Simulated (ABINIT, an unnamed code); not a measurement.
# Cl (Cmce): one GW calculation in two programs, part 2 of 2

Wanted: a cross-check of GW on Cl (Cmce) between programs and kinds of potentials.

ABINIT 10.8.3 and the unnamed code; PBE and many-body steps on it, plane waves. Known limits of the many-body steps: not at the basis limit; coarse k mesh.

So far. Step 3 (Screening, 4×4×2 mesh, 318 bands, screening to 176.9 eV): Local fields lower ε∞ by 19 %. On a Γ-centred mesh this coarse the value itself is usually too large, while a short band sum pulls it down. Step 4 (ABINIT, norm-conserving, Godby-Needs plasmon pole): The gap on the mesh goes from 2.47 eV to 5.62 eV, a correction of +3.15 eV.

## Step 6: ABINIT, norm-conserving, contour deformation

This step: G0W0 on PBE, plane waves, norm-conserving pseudopotentials.

run.abi reads:

```
acell 3*1.0 Angstrom
rprim 
  3.145000000000 -2.250000000000 0.000000000000
  3.145000000000 2.250000000000 0.000000000000
  0.000000000000 0.000000000000 8.210000000000
ntypat 1
znucl 17
natom 4
typat 1 1 1 1
xred 
  0.870000000000 0.130000000000 0.100000000000
  0.630000000000 0.370000000000 0.600000000000
  0.130000000000 0.870000000000 0.900000000000
  0.370000000000 0.630000000000 0.400000000000
pp_dirpath "pseudos"
pseudos "Cl.upf"
ecut 25
ngkpt 4 4 2
nshiftk 1
shiftk 0 0 0
kptopt 1
chksymbreak 0
istwfk *1
occopt 1
irdwfk 1
optdriver 4
nband 318
gwcalctyp 2
ecutsigx 25
symsigma 1
nkptgw 2
kptgw 
  0.5000000000 0.5000000000 0.0000000000
  0.0000000000 0.0000000000 0.0000000000
bdgw 
  13 16
  13 16
ecuteps 6.5
irdscr 1
gwmem 01
indata_prefix "in"
outdata_prefix "out"
tmpdata_prefix "tmp"
```

Run with:

```
$ OMP_NUM_THREADS=1 mpirun -n 4 abinit run.abi > log
```

Numbers of over 12 decimals in the logs are rounded to 6 here.

The log of the run:

```text
.Version 10.8.3 of ABINIT. v10.8.2 released Aug 2026.

 Symmetries : space group Cm c a (# 64); Bravais oC (1-face-center ortho.)
[... echo of the input left out ...]
== DATASET  1 ==================================================================
-   mpi_nproc: 4, omp_nthreads: 1 (-1 if OMP is not activated)

--- !DatasetInfo
iteration_state: {dtset: 1, }
dimensions: {natom: 4, nkpt: 14, mband: 318, nsppol: 1, nspinor: 1, nspden: 1, mpw: 4726, }
cutoff_energies: {ecut:  25.0, pawecutdg:  -1.0, }
electrons: {nelect:   2.80000000E+01, charge:   0.00000000E+00, occopt:   1.00000000E+00, tsmear:   1.00000000E-02, }

 SIGMA: Calculation of the GW corrections

 Based on a program developped by R.W. Godby, V. Olevano, G. Onida, and L. Reining.
 Incorporated in ABINIT by V. Olevano, G.-M. Rignanese, and M. Torrent.
.Using double precision arithmetic ; gwpc =  8

[... cell and pseudopotentials left out ...]
--------------------------------------------------------------------------------

 ==== K-mesh for the wavefunctions ====
 Number of points in the irreducible wedge :    14
[... list of points left out ...]
 Together with  8 symmetry operations and time-reversal symmetry
 yields    32 points in the full Brillouin Zone.

 ==== Q-mesh for screening function ====
 Number of points in the irreducible wedge :    14
[... list of points left out ...]
 Together with  8 symmetry operations and time-reversal symmetry
 yields    32 points in the full Brillouin Zone.

 vcoul_init : cutoff-mode = AUXILIARY_FUNCTION
 q-points for optical limit:   1
     1)      0.000010    0.000020    0.000030
 setmesh: FFT mesh size selected  =    36x   36x   72
          total number of points  =        93312

 Number of electrons calculated from density =   28.0000; Expected =   28.0000
[...]
number of omega for Sigma on real axis              0
 max omega for Sigma on real axis  [eV]           0.00
 zcut for avoiding poles [eV]                     0.10

 EPSILON^-1 parameters (SCR file):
 dimension of the eps^-1 matrix on file            611
 dimension of the eps^-1 matrix used               611
 number of plane-waves for wavefunctions          4675
 number of bands                                   318
 number of q-points in IBZ                          14
 number of frequencies                              24
 number of real frequencies                         16
 number of imag frequencies                          8

 matrix elements of self-energy operator (all in [eV])

 Perturbative Calculation

--- !SelfEnergy_ee
iteration_state: {dtset: 1, }
kpoint     : [   0.500,    0.500,    0.000, ]
spin       : 1
KS_gap     :    2.546
QP_gap     :    5.415
Delta_QP_KS:    2.869
data: !SigmaeeData |
     Band     E0 <VxcDFT>   SigX SigC(E0)      Z dSigC/dE  Sig(E)    E-E0       E
       13  -1.186 -14.321 -18.741   2.221   0.692  -0.444 -15.844  -1.523  -2.709
       13   0.000   0.000   0.000   0.004   0.000   0.000   0.003   0.003   0.003
       14  -0.824 -14.674 -19.122   2.169   0.713  -0.402 -16.299  -1.625  -2.449
[...]
--- !SelfEnergy_ee
iteration_state: {dtset: 1, }
kpoint     : [   0.000,    0.000,    0.000, ]
spin       : 1
KS_gap     :    2.525
QP_gap     :    5.331
Delta_QP_KS:    2.805
data: !SigmaeeData |
     Band     E0 <VxcDFT>   SigX SigC(E0)      Z dSigC/dE  Sig(E)    E-E0       E
[...]
16   2.208 -14.626  -9.222  -3.557   0.667  -0.499 -13.394   1.232   3.440
       16   0.000   0.000   0.000  -0.026   0.000   0.000  -0.017  -0.017  -0.017

== END DATASET(S) ==============================================================
================================================================================

 -outvars: echo values of variables after computation  --------
           etotal      0.0000000000E+00
            nband         318
             nkpt          14
          spgroup          64
 [... the other variables as echoed above ...]

 Calculation completed.
```

This step gave:

| Item | Value |
| --- | --- |
| G0W0 gap on the points computed | 5.301 eV |
| starting gap on the mesh | 2.469 eV |
| k of the valence top | 0.5, 0.5, 0 |
| k of the conduction bottom | 0, 0, 0 |
| Z at the valence top | 0.713 |
| Z at the conduction bottom | 0.712 |
| least direct G0W0 gap on the computed points | 5.331 eV |

Against G0W0 in ABINIT (4×4×2 mesh, 318 bands, screening to 176.9 eV, Godby-Needs plasmon pole), the gap moves by −0.320 eV.

## Step 7: unnamed code, norm-conserving, Godby-Needs plasmon pole

This step: unnamed code; G0W0 on PBE, plane waves, norm-conserving pseudopotentials.

Now the one-shot GW correction: screening in the RPA, then the self-energy of the levels asked for.

input.yaml reads:

```yaml
crystal:
  lattice:
    - [3.145, -2.25, 0.0]
    - [3.145, 2.25, 0.0]
    - [0.0, 0.0, 8.21]
  atoms:
    - { symbol: Cl, position: [0.87, 0.13, 0.1] }
    - { symbol: Cl, position: [0.63, 0.37, 0.6] }
    - { symbol: Cl, position: [0.13, 0.87, 0.9] }
    - { symbol: Cl, position: [0.37, 0.63, 0.4] }
kpoints:
  mp_grid: { grid: [4, 4, 2] }
hamiltonian:
  xc: pbe
  pseudopotentials: { kind: nc, accuracy: standard }
scf:
  occupations: { method: fixed }
gw:
  n_empty_bands: 304
  ecut_chi: 176.87
  qp_bands: [v2, c2]
  qp_kpoints: [[0.5, 0.5, 0.0], [0.0, 0.0, 0.0]]
  screening: { model: godby_needs }
  pair_densities: pseudo
  plasmon_pole_fit_frequency: 18.2284
basis:
  ecutwfc: 680.28
```

Run with:

```
$ dft run input.yaml --threads 4 --pin off --max-ram 14745MiB --backend cpu --events-out ev --progress --plain --runs-dir out
```

The log of the run:

```text
Warning: basis.ecutwfc = 680.28 eV is below the records' recommended 789.130201 eV, and the density's cutoff is lower with it unless basis.ecutrho_ratio is high enough to keep the records' density cutoff: compare with a run at a higher cutoff
Engine: dft, aarch64-unknown-linux-gnu
Pseudopotentials: kind: nc
Pseudopotential: Cl, nc, valence charge 7, recommended cutoff 789.130201 eV (normal), Cl.nc.paw (PseudoDojo's, or run here from an input of PseudoDojo's; its table is named by hamiltonian.pseudopotentials.accuracy)
Functional definition: PBE
  parameter kappa = 0.804
  parameter beta = 0.066725
  exchange = pbe_x(kappa = kappa, mu = beta*pi^2/3)
  correlation = pbe_c(beta = beta)
Crystal: 4 atoms, lattice volume = 116.192 Å³
Basis set: ecut = 680.28 eV, 4675 PW (Γ)
Bands: 18, of which v1, the nominal top of the filled ones, is band 14 counted from 1 (13 counted from 0)
Symmetry: 8 space group operations
Space group: Cmce (ITA 64), of the structure as read, at distance tolerance 4.9e-5 Å
k-points: 14 of 32
Non-local potential: Cl, projectors of the file, l = 0: 2, l = 1: 2, l = 2: 2
Initial density: superposition of atomic densities (chi_scale 0.1, normalization cell)
Initial wavefunctions: pseudopotential atomic-orbital guess
Functional: x = pbe(κ = 0.804, μ = 0.219515), c = pbe(β = 0.066725)
SCF iter   1: F=—  HF=-1785.334163 eV  |F-HF|=—  |Δ(HF+E_count)|=         —  Δρ=4.88e-2  dr2=1.47e0  ethr=3.10e-3  ⟨swp⟩=5.0  Hψ=1288  notcnv=0  defer=27
preconditioner: auto → Resta (q_TF=auto, 2.152 Å⁻¹)  ε∞=3.5  [insulator: Δε(μ)=2.917 eV  Ē_g=11.503 eV  n_scr=22 (ndim 8)  ℏωp=18.2 eV  f_vac=0.006  ε∞_Penn≈3.5]
SCF iter   2: F=—  HF=-1784.909743 eV  |F-HF|=—  |Δ(HF+E_count)|=   4.24e-1  Δρ=2.36e-2  dr2=3.59e-1  ethr=3.10e-3  ⟨swp⟩=3.0  Hψ=532  notcnv=0  defer=26
SCF iter   3: F=—  HF=-1784.784222 eV  |F-HF|=—  |Δ(HF+E_count)|=   1.26e-1  Δρ=2.33e-3  dr2=5.49e-3  ethr=1.28e-3  ⟨swp⟩=2.5  Hψ=475  notcnv=0  defer=28
SCF iter   4: F=—  HF=-1784.784468 eV  |F-HF|=—  |Δ(HF+E_count)|=   2.47e-4  Δρ=7.90e-4  dr2=6.35e-4  ethr=1.96e-5  ⟨swp⟩=3.8  Hψ=610  notcnv=0  defer=28
SCF iter   5: F=—  HF=-1784.785032 eV  |F-HF|=—  |Δ(HF+E_count)|=   5.64e-4  Δρ=1.38e-4  dr2=2.19e-5  ethr=2.27e-6  ⟨swp⟩=2.0  Hψ=424  notcnv=0  defer=28
SCF iter   6: F=—  HF=-1784.785046 eV  |F-HF|=—  |Δ(HF+E_count)|=   1.35e-5  Δρ=2.56e-5  dr2=7.24e-7  ethr=7.82e-8  ⟨swp⟩=3.2  Hψ=462  notcnv=0  defer=28
SCF iter   7: F=-1784.785047 eV  HF=-1784.785047 eV  |F-HF|=5.31e-8  |Δ(HF+E_count)|=   1.12e-6  Δρ=6.88e-6  dr2=4.49e-8  ethr=3.57e-10  ⟨swp⟩=10.5  Hψ=1604  notcnv=0
SCF 1 converged in 7 iterations: F = -1784.785047 eV  dr2 = 4.49e-8
NSCF: frozen V_eff on 14 k-points
G₀W₀ screening: q 1/14
[... further progress lines ...]
NSCF: frozen V_eff on 1 k-points
NSCF: frozen V_eff on 1 k-points
SCF converged after 7 iterations
Free energy (F): -1784.785047 eV
Harris-Foulkes:  -1784.785047 eV  (|F-HF|=5.31e-8)
Internal energy: -1784.785047 eV  (E = F + TS)
E sigma→0 (E₀):  -1784.785047 eV
Fermi energy:    0.442960 eV
--- Per-component energies (eV) ---
  E_band       = -148.346693
  E_kinetic    = 602.216531
  E_local      = -1254.635554  (includes V_loc(G=0)·N_el)
  E_nonlocal   = 241.050845
  E_hartree    = 343.166603
  E_xc         = -484.084077
  E_vxc        = -423.310112  (∫ρ·V_xc dr)
  E_ewald      = -1232.499395
  E_smearing   = -0.000000  (= −TS)
  E_closure    = -0.000000  (closes the sum)
  Σ components = -1784.785047   (vs F -1784.785047, Δ=0.00e0)
--- Band table (eV; the first three rows and the last of 14) ---
  k-point 0: bands = [... 10 lower, -0.2572, 0.0405, 0.2967, 0.3869, 2.9121, 3.4743, 7.3595, 7.9612]
  k-point 1: bands = [... 10 lower, -0.2005, -0.2005, 0.3413, 0.3413, 3.1108, 3.1108, 7.9014, 7.9014]
  k-point 2: bands = [... 10 lower, 0.0267, 0.1442, 0.1948, 0.2918, 2.9837, 3.4156, 8.3395, 8.6137]
  k-point 13: bands = [... 10 lower, -0.2580, -0.2580, -0.0138, -0.0138, 3.0183, 3.0183, 9.3778, 9.3778]
--- G₀W₀: ω_p = 18.2284 eV, 32 q-points, 304 empty bands' worth ---
  eigenvalues of the whole cell's RPA ε∞ on this k-mesh (on a slab, of 1 + 4πα/V) = 2.1182, 2.8669, 3.9671; static W/v taken at q = 0 is 0.345585
  GN-PPA: 3658316/12319929 pairs with Re ω̃² < 0 across q-mesh
    ik  band        ε_KS         Σx   Σc(E_QP)       V_xc       Z   E_QP_lin       E_QP  E_QP is
     0    13      0.2967   -19.1831     2.8358   -14.5114  0.7842    -1.5675    -1.5392  root
     0    14      0.3869   -19.3451     2.8259   -14.7080  0.7836    -1.4518    -1.4243  root
     0    15      2.9121    -8.9811    -3.6889   -13.9800  0.7864     4.2326     4.2220  root
     0    16      3.4743    -9.2222    -3.9491   -14.6265  0.7781     4.9426     4.9295  root
    12    13      0.0809   -18.9018     2.8202   -14.3210  0.7813    -1.7057    -1.6798  root
    12    14      0.4430   -19.2833     2.7919   -14.6739  0.7846    -1.4019    -1.3745  root
    12    15      2.9890    -8.9985    -3.7415   -14.1061  0.7845     4.3671     4.3551  root
    12    16      3.1793    -9.0643    -3.7782   -14.2430  0.7830     4.5937     4.5798  root
```

Elapsed: 91 s, on 4 threads; peak memory 1.5 GiB; 5.9 min of CPU time.

In the SCF lines HF is the Harris–Foulkes energy and dr2 the Hartree energy of the density residual, in eV; the loop may stop once dr2 is under the threshold and the program's other checks hold. Hψ counts applications of the Hamiltonian.

This step gave:

```yaml
g0w0_gap_on_the_points_computed: 5.597 eV
starting_gap_on_the_mesh: 2.469 eV
z_at_the_valence_top: 0.7846
z_at_the_conduction_bottom: 0.7864
k_of_the_valence_top: -0.5, -0.5, 0
k_of_the_conduction_bottom: 0, 0, 0
gap_by_the_linearised_equation: 5.635 eV
```

Against G0W0 in ABINIT (4×4×2 mesh, 318 bands, screening to 176.9 eV, Godby-Needs plasmon pole), the gap moves by −0.024 eV.

## Step 8: unnamed code, PAW, contour deformation

This step: G0W0 on PBE, plane waves, PAW.

input.yaml, the sections that differ from step 7:

```yaml
hamiltonian:
  xc: pbe
gw:
  n_empty_bands: 304
  ecut_chi: 176.87
  qp_bands: [v2, c2]
  qp_kpoints: [[0.5, 0.5, 0.0], [0.0, 0.0, 0.0]]
  screening: { model: contour_deformation }
# crystal, kpoints, scf: as in step 7
# basis: removed
```

The log of the run:

```text
[...]
Crystal: 4 atoms, lattice volume = 116.192 Å³
Basis set: ecut = 420 eV, 2299 PW (Γ)
Bands: 18, of which v1, the nominal top of the filled ones, is band 14 counted from 1 (13 counted from 0)
Symmetry: 8 space group operations
[...]
k-points: 14 of 32
[...]
SCF iter   1: F=—  HF=-4317.903949 eV  |F-HF|=—  |Δ(HF+E_count)|=         —  Δρ=1.56e-3  dr2=1.28e-3  ethr=1.77e-3  ⟨swp⟩=4.8  Hψ=1192  notcnv=0  defer=28
[...]
SCF iter   6: F=-4317.904222 eV  HF=-4317.904222 eV  |F-HF|=3.70e-8  |Δ(HF+E_count)|=   1.29e-7  Δρ=6.65e-6  dr2=6.56e-8  ethr=3.57e-10  ⟨swp⟩=5.9  Hψ=1009  notcnv=0
SCF 1 converged in 6 iterations: F = -4317.904222 eV  dr2 = 6.56e-8
[...]
NSCF: frozen V_eff on 14 k-points
G₀W₀ screening: q 1/14
[... further progress lines ...]
[...]
SCF converged after 6 iterations
Free energy (F): -4317.904222 eV
[...]
Internal energy: -4317.904222 eV  (E = F + TS)
E sigma→0 (E₀):  -4317.904222 eV
Fermi energy:    0.422188 eV
[...]
--- Band table (eV; the first three rows and the last of 14) ---
  k-point 0: bands = [... 10 lower, -0.2757, 0.0216, 0.2759, 0.3659, 2.9134, 3.4802, 7.3533, 7.9555]
  k-point 1: bands = [... 10 lower, -0.2191, -0.2191, 0.3206, 0.3206, 3.1137, 3.1137, 7.8972, 7.8972]
  k-point 2: bands = [... 10 lower, 0.0078, 0.1252, 0.1743, 0.2715, 2.9849, 3.4208, 8.3330, 8.6067]
  k-point 13: bands = [... 10 lower, -0.2765, -0.2765, -0.0339, -0.0339, 3.0213, 3.0213, 9.3663, 9.3663]
--- G₀W₀: contour deformation, 6 samples at zero and on the imaginary axis and 1 off it, 32 q-points, 304 empty bands' worth ---
[...]
`?` marks the rows in doubt; gw_qp.tsv's column doubts and the gw_qp event give each row's grounds
[...]
0    13      0.2759   -21.5198     3.0068   -17.0259  0.7364    -1.3301    -1.2112  root ?
     0    14      0.3659   -21.7388     2.9816   -17.2840  0.7371    -1.2178    -1.1072  root ?
     0    15      2.9134   -11.6069    -3.8937   -16.8606  0.7425     4.3549     4.2734  root
     0    16      3.4802   -11.9352    -4.2910   -17.6401  0.7171     5.0299     4.8941  root ?
    12    13      0.0616   -21.1726     2.9932   -16.7656  0.7291    -1.4688    -1.3521  root ?
    12    14      0.4222   -21.6770     2.9369   -17.2494  0.7408    -1.1756    -1.0684  root ?
    12    15      2.9917   -11.5934    -3.9770   -16.9693  0.7374     4.4856     4.3905  root
    12    16      3.1838   -11.6287    -4.0570   -17.0904  0.7299     4.7007     4.5885  root ?
```

It took 92 s on 4 threads; peak memory 1 GiB; 6 min of CPU time.

This step gave:

| Item | Value |
| --- | --- |
| G0W0 gap on the points computed | 5.342 eV |
| starting gap on the mesh | 2.491 eV |
| Z at the valence top | 0.7408 |
| Z at the conduction bottom | 0.7425 |
| k of the valence top | -0.5, -0.5, 0 |
| k of the conduction bottom | 0, 0, 0 |
| gap by the linearised equation | 5.531 eV |

Against G0W0 in ABINIT (4×4×2 mesh, 318 bands, screening to 176.9 eV, contour deformation), the gap moves by +0.041 eV.

## Step 9: unnamed code, norm-conserving, contour deformation

This step: G0W0 on PBE, plane waves, norm-conserving pseudopotentials.

Edit input.yaml of step 8 so:

```diff
@@ -14,2 +14,3 @@
   xc: pbe
+  pseudopotentials: { kind: nc, accuracy: standard }
 scf:
@@ -22 +23,4 @@
   screening: { model: contour_deformation }
+  pair_densities: pseudo
+basis:
+  ecutwfc: 680.28
```

The log of the run:

```text
[...]
Crystal: 4 atoms, lattice volume = 116.192 Å³
Basis set: ecut = 680.28 eV, 4675 PW (Γ)
Bands: 18, of which v1, the nominal top of the filled ones, is band 14 counted from 1 (13 counted from 0)
Symmetry: 8 space group operations
[...]
k-points: 14 of 32
[...]
0    16      3.4743    -9.2222    -4.2430   -14.6265  0.7131     4.7170     4.6356  root
    12    13      0.0809   -18.9018     3.0053   -14.3210  0.7257    -1.6591    -1.4947  root ?
    12    14      0.4430   -19.2833     2.9362   -14.6739  0.7376    -1.3828    -1.2303  root ?
    12    15      2.9890    -8.9985    -3.9567   -14.1061  0.7336     4.1982     4.1400  root
    12    16      3.1793    -9.0643    -4.0226   -14.2430  0.7262     4.4033     4.3354  root
[key lines of the parts left out:]
SCF converged after 7 iterations
Free energy (F): -1784.785047 eV
Fermi energy:    0.442960 eV
```

The job ended after 1.8 min (4 threads; peak memory 1.5 GiB; 7.1 min of CPU time).

This step gave:

```
G0W0 gap on the points computed : 5.256 eV
starting gap on the mesh        : 2.469 eV
k of the valence top            : -0.5, -0.5, 0
k of the conduction bottom      : 0, 0, 0
gap by the linearised equation  : 5.458 eV
```

Against G0W0 in ABINIT (4×4×2 mesh, 318 bands, screening to 176.9 eV, contour deformation), the gap moves by −0.045 eV.

## Step 10: The runs together

Times are wall times on the hardware named with each run, good to a factor of about two. A run's time includes the screening step that it read.

| run | mesh | bands | screening cutoff (eV) | DFT gap (eV) | gap on the mesh (eV) | direct (eV) | ε∞ used | time |
| --- | --- | --- | --- | --- | --- | --- | --- | --- |
| ABINIT, norm-conserving, Godby-Needs plasmon pole | 4×4×2 | 318 | 176.9 | 2.469 | 5.621 | 5.672 | 2.81 | - |
| ABINIT, norm-conserving, contour deformation | 4×4×2 | 318 | 176.9 | 2.469 | 5.301 | 5.331 | 2.84 | - |
| unnamed code, norm-conserving, Godby-Needs plasmon pole | 4×4×2 | 318 | 176.87 | 2.469 | 5.597 | - | 2.98 | 91 s |
| unnamed code, PAW, contour deformation | 4×4×2 | 318 | 176.87 | 2.491 | 5.342 | - | 2.97 | 92 s |
| unnamed code, norm-conserving, contour deformation | 4×4×2 | 318 | 176.87 | 2.469 | 5.256 | - | 2.98 | 1.8 min |

## Step 11: Results

| Quantity | Value |
| --- | --- |
| ABINIT, norm-conserving, Godby-Needs plasmon pole | 5.621 eV |
| ABINIT, norm-conserving, contour deformation | 5.301 eV |
| unnamed code, norm-conserving, Godby-Needs plasmon pole | 5.597 eV |
| unnamed code, PAW, contour deformation | 5.342 eV |
| unnamed code, norm-conserving, contour deformation | 5.256 eV |
| known limits | not at the basis limit; coarse k mesh |

In words: unnamed code, norm-conserving, Godby-Needs plasmon pole lies −0.024 eV from ABINIT, norm-conserving, Godby-Needs plasmon pole; the starts differ by +0.0001 eV and the shifts by −0.025 eV. The unnamed code solves the quasiparticle equation for its root while ABINIT linearises it; linearised, the unnamed code gives 5.634 eV, +0.013 eV from ABINIT. The unnamed code, PAW, contour deformation lies +0.041 eV from ABINIT, norm-conserving, contour deformation; the starts differ by +0.022 eV and the shifts by +0.019 eV. The unnamed code solves the quasiparticle equation for its root while ABINIT linearises it; linearised, the unnamed code gives 5.530 eV, +0.229 eV from ABINIT. The unnamed code, norm-conserving, contour deformation lies −0.045 eV from ABINIT, norm-conserving, contour deformation; the starts differ by +0.0001 eV and the shifts by −0.045 eV. The unnamed code solves the quasiparticle equation for its root while ABINIT linearises it; linearised, the unnamed code gives 5.458 eV, +0.157 eV from ABINIT. Rows with PAW differ in potentials and in the treatment of core-valence exchange; only pairs with norm-conserving files and the same frequency model test the programs themselves. The unnamed code builds its density on the GW mesh itself and its time holds the whole chain; ABINIT read a density from a denser mesh. Bands and cutoff are finite, so the gap is not at the basis limit. The miss can reach some tenths of an eV and take either sign; the mesh is an error of its own. In the G0W0 runs levels were corrected at 2 k points alone, so a gap called «on the mesh» is the least over those, and an edge elsewhere would be missed. The 4×4×2 mesh is coarse for this cell (its supercell is 15 Å along the shortest edge). The RPA ε∞ on it, from the PBE start, is 2.12, 2.87 and 3.97; such meshes misread the long-range screening, most where the gap is narrow. The program marks a band-edge row as in doubt, so the gap is less sure than its digits.

[Paths, hosts, dates, memory and timing lines, banners, echoed tables and standing remarks are left out of the program output.]

[Logs are printed without paths, hosts, clocks, repeated set-up lines and the standing remarks that a program may print on its own settings, such as how far it seeks lower states.]

[Runs of the session that timed out or met a known fault of the program may be left out.]

[Hosts, paths, dates, database ids (printed as entryN), source tags and the programs' standing remarks are cut or masked in the printed files.]

[G0W0 gaps are taken among the corrected bands and points alone; a level outside them can change the order at an edge.]

[Where the unnamed code stands beside ABINIT at settings called matched, ABINIT's density can come from a denser mesh and the files from another edition; pairs whose starting gaps differed by over 0.03 eV were left out, so agreement reads better than it is.]
